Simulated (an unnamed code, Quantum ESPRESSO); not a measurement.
# Optical response of a layer of SnS2 (model structure), part 3 of 4

A sheet has no bulk dielectric constant, so the results for SnS2 (model structure) are given per area. The structure is a model built here, which may or may not match a known phase. The cell is first relaxed with the unnamed code.

Quantum ESPRESSO 7.5; DFT, PBE, plane waves with norm-conserving potentials (PseudoDojo), scalar-relativistic, independent-particle optical response without local fields and without the non-local commutator.

So far. Step 3 (Ground state): There is a gap, 1.43 eV on this mesh (points off the mesh can give less), so no carriers' term is needed.

## (4) Ground state with the final occupations

Level of this step: DFT, PBE, plane waves with norm-conserving potentials (PseudoDojo), scalar-relativistic, ground state (Quantum ESPRESSO).

The ground state once more, with the occupations that the first run showed to fit.

scf.in

```
&control
  calculation = 'scf'
  prefix = 'x'
  outdir = './tmp'
  pseudo_dir = './'
  verbosity = 'high'
/
&system
  ibrav = 0
  nat = 3
  ntyp = 2
  ecutwfc = 70
  occupations = 'fixed'
/
&electrons
  conv_thr = 1e-09
  electron_maxstep = 100
/
ATOMIC_SPECIES
  Sn 1.0 Sn.upf
  S 1.0 S.upf
CELL_PARAMETERS angstrom
  3.784189392600 0.000000000000 0.000000000000
  0.000000000000 3.784189392600 0.000000000000
  0.000000000000 0.000000000000 18.809971540000
ATOMIC_POSITIONS crystal
  Sn 1.000000000000 0.500000000000 0.500000000000
  S 0.000000000000 0.000000000000 0.581797228500
  S 0.500000000000 0.500000000000 0.418202771500
K_POINTS automatic
  6 6 1 0 0 0
```

Run with:

```bash
mpirun -n 4 pw.x -nk 4 -in scf.in
```

Output:

```text
[banner, memory and clock lines left out]

     using ibrav=0 with symmetry is DISCOURAGED, use correct ibrav instead

     G-vector sticks info

     bravais-lattice index     =            0
     lattice parameter (alat)  =       7.1511  a.u.
     unit-cell volume          =    1817.7346 (a.u.)^3
     number of atoms/cell      =            3
     number of atomic types    =            2
     number of electrons       =        26.00
     number of Kohn-Sham states=           13
     kinetic-energy cutoff     =      70.0000  Ry
     charge density cutoff     =     280.0000  Ry
     scf convergence threshold =      1.0E-09
     mixing beta               =       0.7000
     number of iterations used =            8  plain     mixing
     Exchange-correlation= PBE
                           (   1   4   3   4   0   0   0)

     celldm(1)=   7.151082  celldm(2)=   0.000000  celldm(3)=   0.000000
     celldm(4)=   0.000000  celldm(5)=   0.000000  celldm(6)=   0.000000

     crystal axes: (cart. coord. in units of alat)
               a(1) = (   1.000000   0.000000   0.000000 )
               a(2) = (   0.000000   1.000000   0.000000 )
               a(3) = (   0.000000   0.000000   4.970674 )

     reciprocal axes: (cart. coord. in units 2 pi/alat)
               b(1) = (  1.000000  0.000000  0.000000 )
               b(2) = (  0.000000  1.000000  0.000000 )
               b(3) = (  0.000000  0.000000  0.201180 )

     ./Sn.upf
     Pseudo is Norm-conserving + core correction, Zval = 14.0
     Generated using ONCVPSP code by D. R. Hamann
     Using radial grid of 1628 points,  6 beta functions with:
                l(1) =   0
                l(2) =   0
                l(3) =   1
                l(4) =   1
                l(5) =   2
                l(6) =   2

     ./S.upf
     Pseudo is Norm-conserving + core correction, Zval =  6.0
     Generated using ONCVPSP code by D. R. Hamann
     Using radial grid of 1146 points,  6 beta functions with:
                l(1) =   0
                l(2) =   0
                l(3) =   1
                l(4) =   1
                l(5) =   2
                l(6) =   2

     atomic species   valence    mass     pseudopotential
     Sn               14.00     1.00000     Sn( 1.00)
     S                 6.00     1.00000     S ( 1.00)

      8 Sym. Ops. (no inversion) found ( 4 have fractional translation)

                                    s                        frac. trans.

     [... symmetry matrices left out ...]
   Cartesian axes

     site n.     atom                  positions (alat units)
         1        Sn     tau(   1) = (   1.0000000   0.5000000   2.4853370  )
         2        S      tau(   2) = (   0.0000000   0.0000000   2.8919243  )
         3        S      tau(   3) = (   0.5000000   0.5000000   2.0787496  )

   Crystallographic axes

     site n.     atom                  positions (cryst. coord.)
         1        Sn     tau(   1) = (  1.0000000  0.5000000  0.5000000  )
         2        S      tau(   2) = (  0.0000000  0.0000000  0.5817972  )
         3        S      tau(   3) = (  0.5000000  0.5000000  0.4182028  )

     number of k points=    10
                       cart. coord. in units 2pi/alat
        k(    1) = (   0.0000000   0.0000000   0.0000000), wk =   0.0555556
        k(    2) = (   0.0000000   0.1666667   0.0000000), wk =   0.2222222
        k(    3) = (   0.0000000   0.3333333   0.0000000), wk =   0.2222222
        k(    4) = (   0.0000000  -0.5000000   0.0000000), wk =   0.1111111
        k(    5) = (   0.1666667   0.1666667   0.0000000), wk =   0.2222222
        k(    6) = (   0.1666667   0.3333333   0.0000000), wk =   0.4444444
        k(    7) = (   0.1666667  -0.5000000   0.0000000), wk =   0.2222222
        k(    8) = (   0.3333333   0.3333333   0.0000000), wk =   0.2222222
        k(    9) = (   0.3333333  -0.5000000   0.0000000), wk =   0.2222222
        k(   10) = (  -0.5000000  -0.5000000   0.0000000), wk =   0.0555556

                       cryst. coord.
        k(    1) = (   0.0000000   0.0000000   0.0000000), wk =   0.0555556
        k(    2) = (   0.0000000   0.1666667   0.0000000), wk =   0.2222222
        k(    3) = (   0.0000000   0.3333333   0.0000000), wk =   0.2222222
        k(    4) = (   0.0000000  -0.5000000   0.0000000), wk =   0.1111111
        k(    5) = (   0.1666667   0.1666667   0.0000000), wk =   0.2222222
        k(    6) = (   0.1666667   0.3333333   0.0000000), wk =   0.4444444
        k(    7) = (   0.1666667  -0.5000000   0.0000000), wk =   0.2222222
        k(    8) = (   0.3333333   0.3333333   0.0000000), wk =   0.2222222
        k(    9) = (   0.3333333  -0.5000000   0.0000000), wk =   0.2222222
        k(   10) = (  -0.5000000  -0.5000000   0.0000000), wk =   0.0555556

     Dense  grid:   143741 G-vectors     FFT dimensions: (  40,  40, 192)

     Initial potential from superposition of free atoms

     starting charge      25.9984, renormalised to      26.0000

     negative rho (up, down):  2.759E-05 0.000E+00
     Starting wfcs are   17 randomized atomic wfcs

     Self-consistent Calculation

     iteration #  1     ecut=    70.00 Ry     beta= 0.70
     Davidson diagonalization with overlap

------------------
     ethr =  1.00E-02,  avg # of iterations =  2.0

     Threshold (ethr) on eigenvalues was too large:
     Diagonalizing with lowered threshold

     Davidson diagonalization with overlap

------------------
     ethr =  8.69E-04,  avg # of iterations =  2.0

     negative rho (up, down):  4.637E-07 0.000E+00

     total energy              =    -201.73903835 Ry
     estimated scf accuracy    <       0.20154911 Ry

     iteration #  2     ecut=    70.00 Ry     beta= 0.70
     Davidson diagonalization with overlap

------------------
     ethr =  7.75E-04,  avg # of iterations =  3.5

     negative rho (up, down):  1.255E-07 0.000E+00

     total energy              =    -201.78151121 Ry
     estimated scf accuracy    <       0.20796603 Ry

     iteration #  3     ecut=    70.00 Ry     beta= 0.70
     Davidson diagonalization with overlap

------------------
     ethr =  7.75E-04,  avg # of iterations =  2.6

     negative rho (up, down):  1.312E-08 0.000E+00

     total energy              =    -201.82298535 Ry
     estimated scf accuracy    <       0.00255409 Ry

     iteration #  4     ecut=    70.00 Ry     beta= 0.70
     Davidson diagonalization with overlap

------------------
     ethr =  9.82E-06,  avg # of iterations =  4.1

     total energy              =    -201.82468449 Ry
     estimated scf accuracy    <       0.00129068 Ry

     iteration #  5     ecut=    70.00 Ry     beta= 0.70
     Davidson diagonalization with overlap

------------------
     ethr =  4.96E-06,  avg # of iterations =  2.1

     total energy              =    -201.82483446 Ry
     estimated scf accuracy    <       0.00004864 Ry

     iteration #  6     ecut=    70.00 Ry     beta= 0.70
     Davidson diagonalization with overlap

------------------
     ethr =  1.87E-07,  avg # of iterations =  4.4

     total energy              =    -201.82486588 Ry
     estimated scf accuracy    <       0.00004509 Ry

     iteration #  7     ecut=    70.00 Ry     beta= 0.70
     Davidson diagonalization with overlap

------------------
     ethr =  1.73E-07,  avg # of iterations =  2.1

     total energy              =    -201.82487061 Ry
     estimated scf accuracy    <       0.00000231 Ry

     iteration #  8     ecut=    70.00 Ry     beta= 0.70
     Davidson diagonalization with overlap

------------------
     ethr =  8.89E-09,  avg # of iterations =  4.3

     total energy              =    -201.82487216 Ry
     estimated scf accuracy    <       0.00000164 Ry

     iteration #  9     ecut=    70.00 Ry     beta= 0.70
     Davidson diagonalization with overlap

------------------
     ethr =  6.31E-09,  avg # of iterations =  2.0

     total energy              =    -201.82487212 Ry
     estimated scf accuracy    <       0.00000033 Ry

     iteration # 10     ecut=    70.00 Ry     beta= 0.70
     Davidson diagonalization with overlap

------------------
     ethr =  1.26E-09,  avg # of iterations =  3.9

     total energy              =    -201.82487224 Ry
     estimated scf accuracy    <       0.00000002 Ry

     iteration # 11     ecut=    70.00 Ry     beta= 0.70
     Davidson diagonalization with overlap

------------------
     ethr =  8.63E-11,  avg # of iterations =  2.0

     total energy              =    -201.82487224 Ry
     estimated scf accuracy    <          4.3E-09 Ry

     iteration # 12     ecut=    70.00 Ry     beta= 0.70
     Davidson diagonalization with overlap

------------------
     ethr =  1.66E-11,  avg # of iterations =  3.7

     End of self-consistent calculation

          k = 0.0000 0.0000 0.0000 ( 18083 PWs)   bands (ev):

   -24.2821 -24.2251 -24.2251 -24.1953 -24.1282 -16.0176 -14.6265  -8.0443
    -5.1692  -5.1692  -4.3288  -3.0589  -3.0589

     occupation numbers
     1.0000   1.0000   1.0000   1.0000   1.0000   1.0000   1.0000   1.0000
     1.0000   1.0000   1.0000   1.0000   1.0000

          k = 0.0000 0.1667 0.0000 ( 18037 PWs)   bands (ev):

   -24.2732 -24.2327 -24.2246 -24.1912 -24.1318 -15.8472 -14.5703  -8.2811
    -5.8941  -5.0787  -4.4269  -3.5225  -2.9967

     occupation numbers
     1.0000   1.0000   1.0000   1.0000   1.0000   1.0000   1.0000   1.0000
     1.0000   1.0000   1.0000   1.0000   1.0000

          k = 0.0000 0.3333 0.0000 ( 17957 PWs)   bands (ev):

   -24.2680 -24.2384 -24.2236 -24.1796 -24.1389 -15.4331 -14.4785  -9.1231
    -6.3015  -4.9206  -4.8875  -3.9682  -2.8604

     occupation numbers
     1.0000   1.0000   1.0000   1.0000   1.0000   1.0000   1.0000   1.0000
     1.0000   1.0000   1.0000   1.0000   1.0000

          k = 0.0000-0.5000 0.0000 ( 17944 PWs)   bands (ev):

   -24.2733 -24.2353 -24.2231 -24.1718 -24.1424 -15.1567 -14.4668  -9.6365
    -6.3057  -5.1456  -4.7863  -4.1666  -2.7847

     occupation numbers
     1.0000   1.0000   1.0000   1.0000   1.0000   1.0000   1.0000   1.0000
     1.0000   1.0000   1.0000   1.0000   1.0000

     [... further k points left out ...]

     highest occupied level (ev):    -2.7847

!    total energy              =    -201.82487224 Ry
     estimated scf accuracy    <          5.9E-10 Ry

     The total energy is the sum of the following terms:
     one-electron contribution =    -679.20713883 Ry
     hartree contribution      =     344.69252393 Ry
     xc contribution           =     -56.73331792 Ry
     ewald contribution        =     189.42306057 Ry

     convergence has been achieved in  12 iterations

     XML data file, charge density, pseudopotentials, collected wavefunctions

```

## (5) Bands on the whole mesh, 15×15×1

The response needs many more empty bands than the density does.

This step: DFT, PBE, plane waves with norm-conserving potentials (PseudoDojo), scalar-relativistic, bands at fixed density (Quantum ESPRESSO 7.5).

nscf.in, as its differences from scf.in of step 4:

```diff
@@ -1,3 +1,3 @@
 &control
-  calculation = 'scf'
+  calculation = 'nscf'
   prefix = 'x'
@@ -5,3 +5,2 @@
   pseudo_dir = './'
-  verbosity = 'high'
 /
@@ -13,2 +12,5 @@
   occupations = 'fixed'
+  nbnd = 49
+  nosym = .true.
+  noinv = .true.
 /
@@ -17,2 +19,3 @@
   electron_maxstep = 100
+  diago_full_acc = .true.
 /
@@ -30,2 +33,2 @@
 K_POINTS automatic
-  6 6 1 0 0 0
+  15 15 1 0 0 0
```

Run with:

```bash
mpirun -n 4 pw.x -nk 4 -in nscf.in
```

Output:

```text
[banner, memory and clock lines left out]

     Atomic positions and unit cell read from directory:

     G-vector sticks info

     bravais-lattice index     =            0
     lattice parameter (alat)  =       7.1511  a.u.
     unit-cell volume          =    1817.7346 (a.u.)^3
     number of atoms/cell      =            3
     number of atomic types    =            2
     number of electrons       =        26.00
     number of Kohn-Sham states=           49
     kinetic-energy cutoff     =      70.0000  Ry
     charge density cutoff     =     280.0000  Ry
     Exchange-correlation= PBE
                           (   1   4   3   4   0   0   0)

     celldm(1)=   7.151082  celldm(2)=   0.000000  celldm(3)=   0.000000
     celldm(4)=   0.000000  celldm(5)=   0.000000  celldm(6)=   0.000000

     crystal axes: (cart. coord. in units of alat)
               a(1) = (   1.000000   0.000000   0.000000 )
               a(2) = (   0.000000   1.000000   0.000000 )
               a(3) = (   0.000000   0.000000   4.970674 )

     reciprocal axes: (cart. coord. in units 2 pi/alat)
               b(1) = (  1.000000  0.000000  0.000000 )
               b(2) = (  0.000000  1.000000  0.000000 )
               b(3) = (  0.000000  0.000000  0.201180 )

     ./Sn.upf
     Pseudo is Norm-conserving + core correction, Zval = 14.0
     Generated using ONCVPSP code by D. R. Hamann
     Using radial grid of 1628 points,  6 beta functions with:
                l(1) =   0
                l(2) =   0
                l(3) =   1
                l(4) =   1
                l(5) =   2
                l(6) =   2

     ./S.upf
     Pseudo is Norm-conserving + core correction, Zval =  6.0
     Generated using ONCVPSP code by D. R. Hamann
     Using radial grid of 1146 points,  6 beta functions with:
                l(1) =   0
                l(2) =   0
                l(3) =   1
                l(4) =   1
                l(5) =   2
                l(6) =   2

     atomic species   valence    mass     pseudopotential
     Sn               14.00     1.00000     Sn( 1.00)
     S                 6.00     1.00000     S ( 1.00)

     No symmetry found

   Cartesian axes

     site n.     atom                  positions (alat units)
         1        Sn     tau(   1) = (   1.0000000   0.5000000   2.4853370  )
         2        S      tau(   2) = (   0.0000000   0.0000000   2.8919243  )
         3        S      tau(   3) = (   0.5000000   0.5000000   2.0787496  )

     number of k points=   225

     Number of k-points >= 100: set verbosity='high' to print them.

     Dense  grid:   143741 G-vectors     FFT dimensions: (  40,  40, 192)

     The potential is recalculated from file :

     Starting wfcs are   17 randomized atomic wfcs +   32 random wfcs

     Band Structure Calculation
     Davidson diagonalization with overlap
     c_bands:  1 eigenvalues not converged

     ethr =  3.85E-12,  avg # of iterations = 67.0

     End of band structure calculation

     Number of k-points >= 100: set verbosity='high' to print the bands.

     highest occupied, lowest unoccupied level (ev):    -2.7881   -1.3560

     XML data file, pseudopotentials, collected wavefunctions

[... left out ...]
overlap
     c_bands:  1 eigenvalues not converged

     ethr =  3.85E-12,  avg # of iterations = 67.0

     End of band structure calculation

     Number of k-points >= 100: set verbosity='high' to print the bands.

     highest occupied, lowest unoccupied level (ev):    -2.7881   -1.3560

     XML data file, pseudopotentials, collected wavefunctions

```

[end of part 3 of 4]

[Machine, clock, banner and «Message from routine» lines are left out of the logs.]

[Logs are printed without paths, hosts, clocks, repeated set-up lines and the standing remarks that a program may print on its own settings, such as how far it seeks lower states.]

[Hosts, paths, dates, database ids (printed as entryN), source tags and the programs' standing remarks are cut or masked in the printed files.]
